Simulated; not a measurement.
# The GaAs/GaP superlattice along [001]: levels across the interface, part 2 of 3

Wanted: how the levels line up in the GaAs/GaP superlattice along [001].

DFT, LDA, plane-wave PAW, scalar-relativistic; PAW set soft_1.

So far: Starting point; Relaxation.

**3. Layer-resolved bands, DOS and potential**

The main run: states along the in-plane path, weighed by the side they lie on, with the projected DOS and the planar potential.

Contents of input.yaml:

```yaml
crystal:
  lattice:
    - [3.9977696088, 0.0, 0.0]
    - [0.0, 3.9977696088, 0.0]
    - [0.0, 0.0, 21.38701316]
  atoms:
    - { symbol: Ga, position: [0.0, 0.0, 0.000831971] }
    - { symbol: As, position: [0.5, 0.0, 0.0655510219] }
    - { symbol: Ga, position: [0.5, 0.5, 0.1302105923] }
    - { symbol: As, position: [0.0, 0.5, 0.1950030171] }
    - { symbol: Ga, position: [0.0, 0.0, 0.2598045343] }
    - { symbol: As, position: [0.5, 0.0, 0.3246060515] }
    - { symbol: Ga, position: [0.5, 0.5, 0.3893984762] }
    - { symbol: As, position: [0.0, 0.5, 0.4540580467] }
    - { symbol: Ga, position: [0.0, 0.0, 0.5187770975] }
    - { symbol: P, position: [0.5, 0.0, 0.5790743487] }
    - { symbol: Ga, position: [0.5, 0.5, 0.6393888107] }
    - { symbol: P, position: [0.0, 0.5, 0.6995958333] }
    - { symbol: Ga, position: [0.0, 0.0, 0.7598045343] }
    - { symbol: P, position: [0.5, 0.0, 0.8200132353] }
    - { symbol: Ga, position: [0.5, 0.5, 0.8802202578] }
    - { symbol: P, position: [0.0, 0.5, 0.9405347198] }
kpoints:
  mp_grid: { grid: [6, 6, 2] }
scf:
  occupations: { method: fermi_dirac, width: 0.02 }
  n_extra_bands: 18
hamiltonian:
  xc: lda
  pseudopotentials: { kind: paw, paw: { folder: soft_1 }, xc_functional: pbe }
output:
  forces: true
  stress: true
  write_potential: true
  volumetric_format: []
  dos:
    projected: true
    de: 0.05
    e_range: [-30, 12]
    nscf_kmesh: { grid: [10, 10, 2] }
    method: { smearing: { sigma: 0.1, scheme: gaussian } }
  eigenstates:
    kpoints:
      - [0.5, 0.5, 0.0]
      - [0.46428571, 0.46428571, 0.0]
      - [0.42857143, 0.42857143, 0.0]
      - [0.39285714, 0.39285714, 0.0]
      - [0.35714286, 0.35714286, 0.0]
      - [0.32142857, 0.32142857, 0.0]
      # [... 26 more points ...]
      - [0.5, 0.4, 0.0]
      - [0.5, 0.45, 0.0]
    e_range: [-8.0, 6.0]
    unfold:
      supercell_matrix: [[1, 0, 0], [0, 1, 0], [0, 0, 1]]
      layers: { axis: 3, edges: [0.13485, 0.3198, 0.63976, 0.8198] }
```

Run with:

```sh
> dft run input.yaml --threads 4 --pin off --max-ram 11264MiB --backend cpu --events-out ev --progress --plain --runs-dir out
```

Numbers of over 12 decimals in the logs are rounded to 6 here.

Log:

```text
[...]
Crystal: 16 atoms, lattice volume = 341.811 Å³
Basis set: ecut = 420 eV, 6703 PW (Γ)
Bands: 110, of which v1, the nominal top of the filled ones, is band 92 counted from 1 (91 counted from 0)
Symmetry: 8 space group operations
[...]
k-points: 20 of 72
[...]
SCF iter   1: F=—  HF=-51662.201095 eV  |F-HF|=—  |Δ(HF+E_count)|=         —  Δρ=4.28e-2  dr2=2.02e1  ethr=3.10e-3  ⟨swp⟩=7.1  Hψ=8829  notcnv=0  defer=10
[...]
SCF iter  10: F=-51659.949684 eV  HF=-51659.949684 eV  |F-HF|=6.29e-9  |Δ(HF+E_count)|=   3.28e-8  Δρ=2.40e-6  dr2=1.73e-8  ethr=5.43e-11  ⟨swp⟩=19.1  Hψ=18586  notcnv=0
SCF 1 converged in 10 iterations: F = -51659.949684 eV  dr2 = 1.73e-8
[...]
NSCF: frozen V_eff on 42 k-points
[...]
SCF converged after 10 iterations
Free energy (F): -51659.949684 eV
[...]
Internal energy: -51659.949684 eV  (E = F + TS)
E sigma→0 (E₀):  -51659.949684 eV
Fermi energy:    7.792246 eV
[...]
--- Forces (eV/Å), atoms counted from 1 ---
  atom   1  Ga    -0.00000000    -0.00000000    -0.02778909
  atom   2  As    -0.00000000     0.00000000    -0.00355068
  atom   3  Ga    -0.00000000     0.00000000     0.00241214
  atom   4  As    -0.00000000     0.00000000     0.00270149
  atom   5  Ga    -0.00000000     0.00000000     0.00000000
  atom   6  As    -0.00000000     0.00000000    -0.00270149
  atom   7  Ga    -0.00000000    -0.00000000    -0.00241214
  atom   8  As    -0.00000000     0.00000000     0.00355068
  atom   9  Ga    -0.00000000    -0.00000000     0.02778909
  atom  10  P     -0.00000000     0.00000000     0.00308110
  atom  11  Ga    -0.00000000     0.00000000     0.00061252
  atom  12  P     -0.00000000    -0.00000000    -0.00236163
  atom  13  Ga    -0.00000000     0.00000000     0.00000000
  atom  14  P     -0.00000000    -0.00000000     0.00236163
  atom  15  Ga    -0.00000000     0.00000000    -0.00061252
  atom  16  P     -0.00000000    -0.00000000    -0.00308110
  max |Σ_I F_I| component: 8.07e-16 eV/Å
--- Stress (GPa, compression-positive) ---
       -3.396723       0.000000       0.000000
        0.000000      -3.396723       0.000000
        0.000000       0.000000      -0.024860
  P = ⅓ Tr σ = -2.2728 GPa (-22.728 kbar)
--- Band table (eV; the first three rows and the last of 20) ---
  k-point 0: bands = [... 88 lower, 6.5283, 7.2336, 7.2336, 7.4507, 8.1476, 8.1916, 8.2208, 8.4928, ... 14 higher]
  k-point 1: bands = [... 88 lower, 6.8526, 6.8526, 7.1336, 7.1336, 8.1512, 8.2206, 8.5424, 8.6450, ... 14 higher]
  k-point 2: bands = [... 88 lower, 6.7480, 6.8766, 6.8841, 7.1069, 8.5591, 8.8915, 9.0612, 9.1732, ... 14 higher]
  k-point 19: bands = [... 88 lower, 4.5496, 4.5670, 4.5737, 4.5737, 9.1038, 9.1038, 9.2343, 9.2343, ... 14 higher]
```

Elapsed: 1.9 min, on 4 threads of Arm Neoverse V2, shared host; peak memory 1.8 GiB.

Numbers from this step:

- gap on the k-mesh: 0.6968 eV
- zero of energy: valence-band maximum
- share of occupied states in no projected shell: 0.002 of the occupied states in the window

A(k,E), total over k along the path and E. Zero: valence-band maximum.

Ten even steps from '_' (0.2 eV⁻¹) to '@' (12.1 eV⁻¹), each cell a mean:
```
..--..::++==--****++++++++========--::______________..----==..__----..
%%==----++==**====##**==::----::..::..______....__..::::==--::__..--%%
::----==::--......::****++==--==++==----::::::------==**==++****++==::
::--==--::......____..====------==++========--====--::..__..::====--::
::::......____________..==========--------==--....::..__________..::::
________________________..--==--....__________..::____________________
__________________________......______________________________________
____________________..::--------::::....______________________________
________________..::------==--==========--::......____________________
____________..--++==--::----------::::--==********++--..______________
__________::++==::..--==------::::----++**++****++******++::__________
____..--**##==------::..--**++**====--::--==--==****++====****::..____
++**##%%==::::--::--==++++======++----::::::--::..::++++----++@@@@**++
@@%%##++==--....::====++====--====++----::::......::::++%%++----++%%@@
**++==::::--====++++++::....::....::--....____........__::++**++++****
....::====----====::__..::::..::::__..--..::________________..::::....
__________....::..__..::__________::____::__..________________________
__________..::....::..______________::____::__..______________________
________..::..::::______..........____::..__::..::::::::..____________
______::--::::....::::....______....::..::::::--------======::..______
--==**++==------::..........__........::----====------====++##%%++==--
****==--::..__________________________________........______..::==****
```
Columns: k along the path (Å⁻¹) from 0 to 2.68; rows upwards: E (eV) from -7.36 to 3.46.

A(k,E), GaAs middle over k along the path and E. Zero: valence-band maximum.

Ten even steps from '_' (0.04 eV⁻¹) to '@' (2.46 eV⁻¹), each cell a mean:
```
..::..::====::==--==++====------==--..______________..::::--____::--..
##==----====++----==**==::::--::..::______________..::..--::::____::##
::--::--::::........--##++==--==++------::::::::::::--======++++==--::
::--==--::....________::++==--========----::::::::::..____..::====--::
::::......______________::--==--::......::::::..__..____________..::::
__________________________..::..______________....____________________
____________________________..________________________________________
____________________..::----==----::::..______________________________
________________..::--------::----======--::::....____________________
____________..--====--::::::::::::..::::--++**##%%**--..______________
__________--==--::..::--::::--::::----==++==++==::==##**==::__________
____..--****==::::::....--++++++====----::::..::------====++**--..____
++**%%##--..::::::--==****++====++--::..____::::....--==----==%%@@**++
@@%%**====--....::======::......::==::::::............--**++--::==##@@
====--::::--====++==--______..____..--....____..________..::==++++====
__....::--::::::::..____..........__..::....__________________......__
____________..::..__....__________..____::__..________________________
__________..::____....______________..____::__..______________________
________..::......______..........____....__::..::::::....____________
______::--::::............______....::..::::::==========++==--..______
==++**++==--::::......................::::--====--------====**####++==
==--::....______________________________________..____________..::--==
```
Columns: k along the path (Å⁻¹) from 0 to 2.68; rows upwards: E (eV) from -7.36 to 3.46.

A(k,E), GaP middle over k along the path and E. Zero: valence-band maximum.

Values in eV⁻¹, 12 rows by 16 columns, each cell a mean:
```
0.94 0.78 1.17 1.38 1.53 0.98 0.88 0.83 0.53 0.15 0.15 0.22 0.65 0.81 0.38 0.90
0.75 0.89 0.53 0.34 0.91 1.11 0.80 0.94 0.73 0.54 0.68 0.84 0.88 0.92 1.15 0.78
0.51 0.28 0.18 0.08 0.10 0.89 0.93 0.94 0.76 0.80 0.61 0.42 0.16 0.09 0.25 0.51
0.06 0.05 0.04 0.05 0.08 0.21 0.70 0.34 0.13 0.09 0.11 0.11 0.05 0.04 0.05 0.05
0.04 0.04 0.05 0.17 0.50 0.64 0.75 0.77 0.67 0.36 0.18 0.19 0.09 0.05 0.04 0.04
0.07 0.09 0.39 0.88 0.77 0.91 0.77 0.71 0.82 1.22 1.36 1.13 0.79 0.33 0.09 0.07
0.66 1.07 1.19 0.80 0.75 0.90 1.03 1.02 0.79 0.81 1.04 1.28 1.14 1.15 1.14 0.67
1.80 1.16 0.71 0.63 1.01 1.14 1.07 1.08 0.99 0.55 0.36 0.39 0.94 1.18 1.15 1.80
0.60 0.78 0.82 0.98 0.73 0.46 0.41 0.45 0.48 0.46 0.18 0.08 0.10 0.37 0.70 0.59
0.08 0.10 0.34 0.43 0.39 0.15 0.11 0.15 0.35 0.37 0.30 0.19 0.13 0.09 0.08 0.08
0.10 0.34 0.60 0.46 0.40 0.37 0.34 0.37 0.45 0.55 0.67 0.87 0.91 0.69 0.20 0.10
1.25 1.11 0.65 0.42 0.22 0.17 0.16 0.17 0.23 0.47 0.70 0.65 0.67 0.92 1.31 1.26
```
Columns: k along the path (Å⁻¹) from 0 to 2.68; rows upwards: E (eV) from -7.36 to 3.46.

Peaks of A(k,E) at the labelled points: for each region the eleven nearest the zero at most, each over 6 % of that point's highest, less those above the energy where the solved bands run out; weight and spread sum the levels within three half widths or 0.3 eV, so near peaks share levels. Peaks of the spectral function, the first 40 of 80 rows:

```tsv
point	weight on	E (eV)	A (1/eV)	weight near the peak	rms spread of levels (eV)
M	total	-7.02	10.93	8	0.139
M	total	-3.68	9.106	10	0.222
M	total	-3.26	17.75	10	0.16
M	total	-2.74	9.955	4	0.016
M	total	1.38	5.63	4	0.13
M	total	1.6	5.719	4	0.13
M	total	2.64	11.18	8	0.121
M	total	2.82	11.17	8	0.121
M	GaAs middle	-6.9	2.645	1.426	0.072
M	GaAs middle	-3.24	3.608	1.84	0.113
M	GaAs middle	-2.74	2.002	0.803	0.016
M	GaAs middle	1.38	1.088	0.769	0.13
M	GaAs middle	1.6	1.085	0.769	0.13
M	GaAs middle	2.64	1.987	1.423	0.121
M	GaAs middle	2.84	2.002	1.423	0.121
M	GaP middle	-7.22	2.593	1.497	0.099
M	GaP middle	-3.68	2.36	1.992	0.221
M	GaP middle	-3.26	2.74	1.808	0.19
M	GaP middle	-2.74	1.635	0.655	0.016
M	GaP middle	1.38	0.954	0.684	0.13
M	GaP middle	1.6	0.996	0.684	0.13
M	GaP middle	2.64	2.131	1.503	0.119
M	GaP middle	2.82	2.095	1.503	0.119
Γ	total	-2.88	7.158	6	0.229
Γ	total	-2.76	7.078	4	0.096
Γ	total	-2.02	10.77	6	0.084
Γ	total	-0.96	8.449	4	0.046
Γ	total	-0.2	5.712	3	0.102
Γ	total	0.74	7.365	4	0.135
Γ	total	1.06	5.185	6	0.287
Γ	total	1.5	5.752	3	0.144
Γ	total	2.02	5.944	4	0.156
Γ	total	2.3	5.62	4	0.156
Γ	total	2.92	5.691	4	0.18
Γ	GaAs middle	-2.72	1.862	0.831	0.038
Γ	GaAs middle	-2.04	2.038	1.131	0.086
Γ	GaAs middle	-0.98	1.346	0.619	0.045
Γ	GaAs middle	-0.22	1.463	0.759	0.093
Γ	GaAs middle	0.74	0.686	0.371	0.157
Γ	GaAs middle	1.5	1.535	0.77	0.123
```

The DOS has structure finer than the step of the table below, so its rows give means over 1 eV, whole bins alone (the curve runs from -16.9 to 3.22 eV). Peaks (eV: height): total -15.0: 280; Ga 4p -3.2: 3.51, -2.3: 3.79, -1.7: 3.24, 2.4: 3.85; P 3p -6.7: 3.62, -3.2: 3.67, -2.4: 4.49, -1.7: 3.93; As 4p -6.6: 3.45, -3.7: 2.81, -2.3: 3.97, -1.7: 4.49; Ga 4s -11.2: 1.22, -6.7: 6.72, 2.3: 2.88.

DOS against E, zero at the valence-band maximum; means over each step; 7 of 8 lines; values in states/eV/cell:

```tsv
E (eV)	total	Ga 4p	P 3p	As 4p	Ga 4s	As 4s	P 3s
-16	0	0	0	0	0	0	0
-15	80.0	0.0919	0.106	0.0913	0.0223	0.221	0.176
-14	6.8e-4	0	0	0	0	0	0
-13	0.444	0.0427	0.00290	0.00628	0.153	0.170	0.0628
-12	3.28	0.646	0.0582	0.0743	0.793	1.03	0.596
-11	7.63	1.76	0.134	0.119	1.06	2.77	1.53
-10	4.64	1.24	0.0623	0.0234	0.302	0.791	2.06
-9	0	1.4e-5	0	0	0	5.8e-6	2.9e-5
-8	0	0	2.4e-5	0	2.7e-5	0	0
-7	6.21	0.463	1.50	1.24	2.72	0.0979	0.133
-6	5.36	0.536	1.09	1.25	1.91	0.243	0.276
-5	2.23	0.223	0.512	0.487	0.636	0.166	0.179
-4	6.60	2.04	2.15	1.61	0.454	0.133	0.150
-3	10.3	3.21	3.37	2.97	0.432	0.117	0.129
-2	11.0	3.12	3.75	3.66	0.248	0.0705	0.0717
-1	5.69	1.31	1.81	2.40	0.0694	0.0192	0.0249
0	0.588	0.0905	0.178	0.308	0.00207	4.8e-4	0.00129
1	1.23	0.394	0.161	0.0694	0.316	0.0854	0.120
2	9.56	2.91	1.22	1.16	2.17	0.599	0.645
```

Simulated valence spectra by photon energy, shown to 13 eV, since a deeper line would dwarf them at some energies; the 100 % can be that line's tail at the edge; this run's widths, added to any smearing of the DOS itself: Gaussian 0.2 eV, Lorentzian 0.2 eV plus 0.05 an eV of depth. The intensity by binding energy, zero at the valence-band maximum; values in % of the maximum within 13 eV:

```tsv
binding energy (eV)	21.2 eV	100 eV	1486.7 eV	8047.8 eV	9251.7 eV
-1.0	1.91	2.26	2.46	0.971	0.916
-0.5	3.05	2.70	3.22	1.30	1.22
0.0	8.33	4.26	6.26	2.55	2.34
0.5	30.2	10.1	18.6	7.59	6.87
1.0	62.0	19.9	37.1	15.4	14.0
1.5	88.4	29.0	53.7	23.3	21.2
2.0	96.8	34.3	60.6	27.5	25.3
2.5	99.1	36.4	64.0	30.4	28.1
3.0	84.9	33.3	58.9	30.8	28.9
3.5	69.4	28.8	50.9	28.1	26.5
4.0	51.5	25.1	41.4	24.5	23.4
4.5	22.2	15.5	26.5	20.6	20.2
5.0	18.5	15.1	28.2	25.1	24.9
5.5	21.4	17.6	34.8	32.6	32.4
6.0	30.7	23.7	50.4	49.6	49.3
6.5	45.8	33.0	74.5	76.3	76.0
7.0	26.3	24.3	47.5	48.0	47.9
7.5	7.67	12.9	18.4	15.3	15.2
8.0	3.71	11.5	13.4	8.95	8.84
8.5	2.63	12.7	14.0	8.60	8.47
9.0	2.57	15.7	18.1	11.6	11.5
9.5	4.12	23.2	31.3	22.9	22.5
10.0	8.71	39.8	64.8	54.5	53.8
10.5	11.4	52.8	95.5	92.9	92.6
11.0	8.82	55.0	96.4	96.2	96.3
11.5	-	54.4	81.0	73.5	73.5
12.0	-	59.1	70.0	51.9	51.7
12.5	-	72.8	67.1	34.2	33.8
```

Maxima picked by a test of local sharpness, so broad peaks and shoulders can be missing; peaks within 0.45 eV of a curve's cut are left out. Valence peaks, by row:

```tsv
photon energy (eV)	binding energy (eV)	height (% of the maximum within 13 eV)	main shell	its share (%)
21.2	10.56	11.41	Ga 4p	63.93
21.2	6.559	46.71	As 4p	70.61
21.2	2.308	100	As 4p	63.64
100	14.96	1649	Ga 3d	99.83
100	10.86	55.21	Ga 3d	53.35
100	6.609	34.11	P 3p	36.68
100	2.409	36.6	P 3p	71.46
1487	14.96	1076	Ga 3d	99.31
1487	10.76	100	As 4s	39.91
1487	6.609	76.44	Ga 4s	52.59
1487	2.558	64.12	As 4p	49.9
8048	14.96	67.31	Ga 3d	87.37
8048	10.76	100	As 4s	63.13
8048	6.609	78.85	Ga 4s	76.49
8048	3.659	28.72	Ga 4s	32.38
8048	2.708	31.31	As 4p	41.41
9252	14.96	53.17	Ga 3d	84.03
9252	10.76	100	As 4s	64.32
9252	6.609	78.56	Ga 4s	77.81
9252	3.659	27.2	Ga 4s	34.64
9252	2.759	29.13	As 4p	38.48
```

The planar mean, electrostatic potential oscillates, so the rows of the table below give means over windows of 1.49 Å about each position, cut where the curve ends. Its maxima inside the range that stand out by 2 % of the span (Å: eV): 1.3: -0.182, 2.8: 2.30, 4.2: -0.130, 5.5: 2.27, 7.0: -0.146, 8.3: 2.32, 9.7: -0.170, 11.1: 2.24, 13.7: 2.25, 16.2: 2.18, 18.9: 2.23. Its minima: 0.7: -2.28, 2.1: -2.24, 3.6: -2.33, 4.8: -2.30, 6.4: -2.25, 7.6: -2.32, 9.1: -2.30, 10.4: -2.22, 12.3: -4.83, 15.0: -4.85, 17.5: -4.85, 20.1: -4.83.

From the valence-band maximum. The planar mean, electrostatic potential by z; means over each step:

z (Å), planar mean, electrostatic potential (eV) and a bar from the least value:
```
     0.74      -0.39 ##########################
     2.23      -0.12 ############################
     3.72      -0.77 #######################
     5.21       0.11 #############################
     6.70      -1.12 ####################
     8.19       0.20 ##############################
     9.68      -1.31 ###################
    11.17       0.01 #############################
    12.66      -3.32 ####
    14.15      -1.09 ####################
    15.64      -1.62 ################
    17.13      -2.86 #######
    18.62      -0.25 ###########################
    20.11      -3.80
```

[end of part 2 of 3]

[Logs are printed without paths, hosts, clocks, repeated set-up lines and the standing remarks that a program may print on its own settings, such as how far it seeks lower states.]

[Hosts, paths, dates, database ids (printed as entryN), source tags and the programs' standing remarks are cut or masked in the printed files.]

[Maps of the electrostatic potential energy from the program leave out the sawtooth potential of an applied field or a dipole correction, so their vacuum need not be flat; work functions include it.]
